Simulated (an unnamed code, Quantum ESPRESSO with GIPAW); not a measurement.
# How 15N shifts follow the surroundings

All values are calculated: GIPAW with PBEsol, plane-wave PAW files from pslibrary 1.0.0 recipes, without spin-orbit coupling and without the macroscopic shape term, which differs by a few ppm between crystals (Quantum ESPRESSO with GIPAW, a patched development version). 

Some cells are computed entries of the Materials Project and may be hypothetical forms.

One N site from each crystal (a cation's neighbours lie within 1.2 to 1.3 times its shortest bond, with room for larger anions, an anion's are the cations that count it, and covalent partners count by their radii):

```tsv
crystal	space group	surroundings	neighbours	mean bond (Å)	σ_iso (ppm)	span (ppm)
LiH2N	P-42_1m	bound to H2	2	1.035	204.2	13.0
NH4H2PO4	I-42d	bound to H4	4	1.046	202.1	1.6
SiC2N4	Pn-3m	bound to CSi	2	1.340	185.4	162.9
CH4N2O	P-42_1m	bound to C and 2 H	3	1.132	139.2	121.8
CH4N2S	Pmc2_1	bound to C and 2 H	3	1.129	116.4	161.0
BN	R3m	bound to B3	3	1.446	106.4	223.4
AlN	P6_3/mmc	bound to Al5	5	1.985	90.8	5.3
KCSN	Ima2	bound to C	1	1.185	-4.7	456.8
LaN	P6_3mc	bound to La4	4	2.444	-546.7	5.5
```

Ranges by kind of site: CH2: 116.4 to 139.2 ppm (2 sites).

Q: What do these two sites give?

```tsv
crystal	space group	surroundings	neighbours	mean bond (Å)
LiH2N	Cc	bound to H2	2	1.037
KH2N	P2_1/m	bound to H2	2	1.035
```

Calculated:

```tsv
crystal	space group	surroundings	neighbours	mean bond (Å)	σ_iso (ppm)	span (ppm)
LiH2N	Cc	bound to H2	2	1.037	197.4	26.0
KH2N	P2_1/m	bound to H2	2	1.035	185.5	20.7
```

LiH2N (Cc) differs by 6.8 ppm from the one listed site of the same kind. KH2N (P2_1/m) differs by 18.7 ppm from the one listed site of the same kind.

Measured cost of this study's runs, whether or not they are used above (PBEsol), on shared hosts:

| program | run | formula | atoms | k-mesh | cutoff | hardware | runs | wall time |
| --- | --- | --- | --- | --- | --- | --- | --- | --- |
| unnamed code | SCF and fields at the nuclei | LiH2N | 8 | 5×5×4 | 420 eV | 4 threads of Arm Neoverse V2 | 1 | 0.64 s |
| unnamed code | SCF and fields at the nuclei | KH2N | 8 | 6×7×5 | 420 eV | 4 threads of Intel Xeon 6975P-C (Granite Rapids) | 1 | 0.98 s |
| unnamed code | SCF and fields at the nuclei | BN; H4CSN2; LiH2N | 2 to 16 | 3×4×3 to 10×10×10 | 420 eV | 4 threads of Arm Neoverse V1 | 3 | 0.65 to 2.9 s each |
| unnamed code | SCF and fields at the nuclei | AlN | 4 | 8×8×6 | 420 eV | 2 threads of Arm Neoverse V2 | 1 | 0.88 s |
| unnamed code | SCF and fields at the nuclei | KCSN | 8 | 4×4×4 | 420 eV | 4 threads of AMD EPYC 9R45 (Zen 5) | 1 | 0.72 s |
| unnamed code | SCF and fields at the nuclei | LaN | 4 | 10×10×6 | 420 eV | 4 threads of Intel Xeon Platinum 8488C (Sapphire Rapids) | 1 | 2.3 s |
| unnamed code | SCF and fields at the nuclei | PH6NO4 | 24 | 4×4×4 | 420 eV | 8 threads of Arm Neoverse V1 | 1 | 2.4 s |
| unnamed code | SCF and fields at the nuclei | H4CN2O | 16 | 3×3×4 | 420 eV | 8 threads of Arm Neoverse V2 | 1 | 0.68 s |

Each time is that of one step. Some steps read the files of earlier runs, which need not all be listed here.

[Logs are printed without paths, hosts, clocks, repeated set-up lines and the standing remarks that a program may print on its own settings, such as how far it seeks lower states.]

[Hosts, paths, dates, database ids (printed as entryN), source tags and the programs' standing remarks are cut or masked in the printed files.]

[This study's Quantum ESPRESSO runs used a patched development version (8.0dev).]
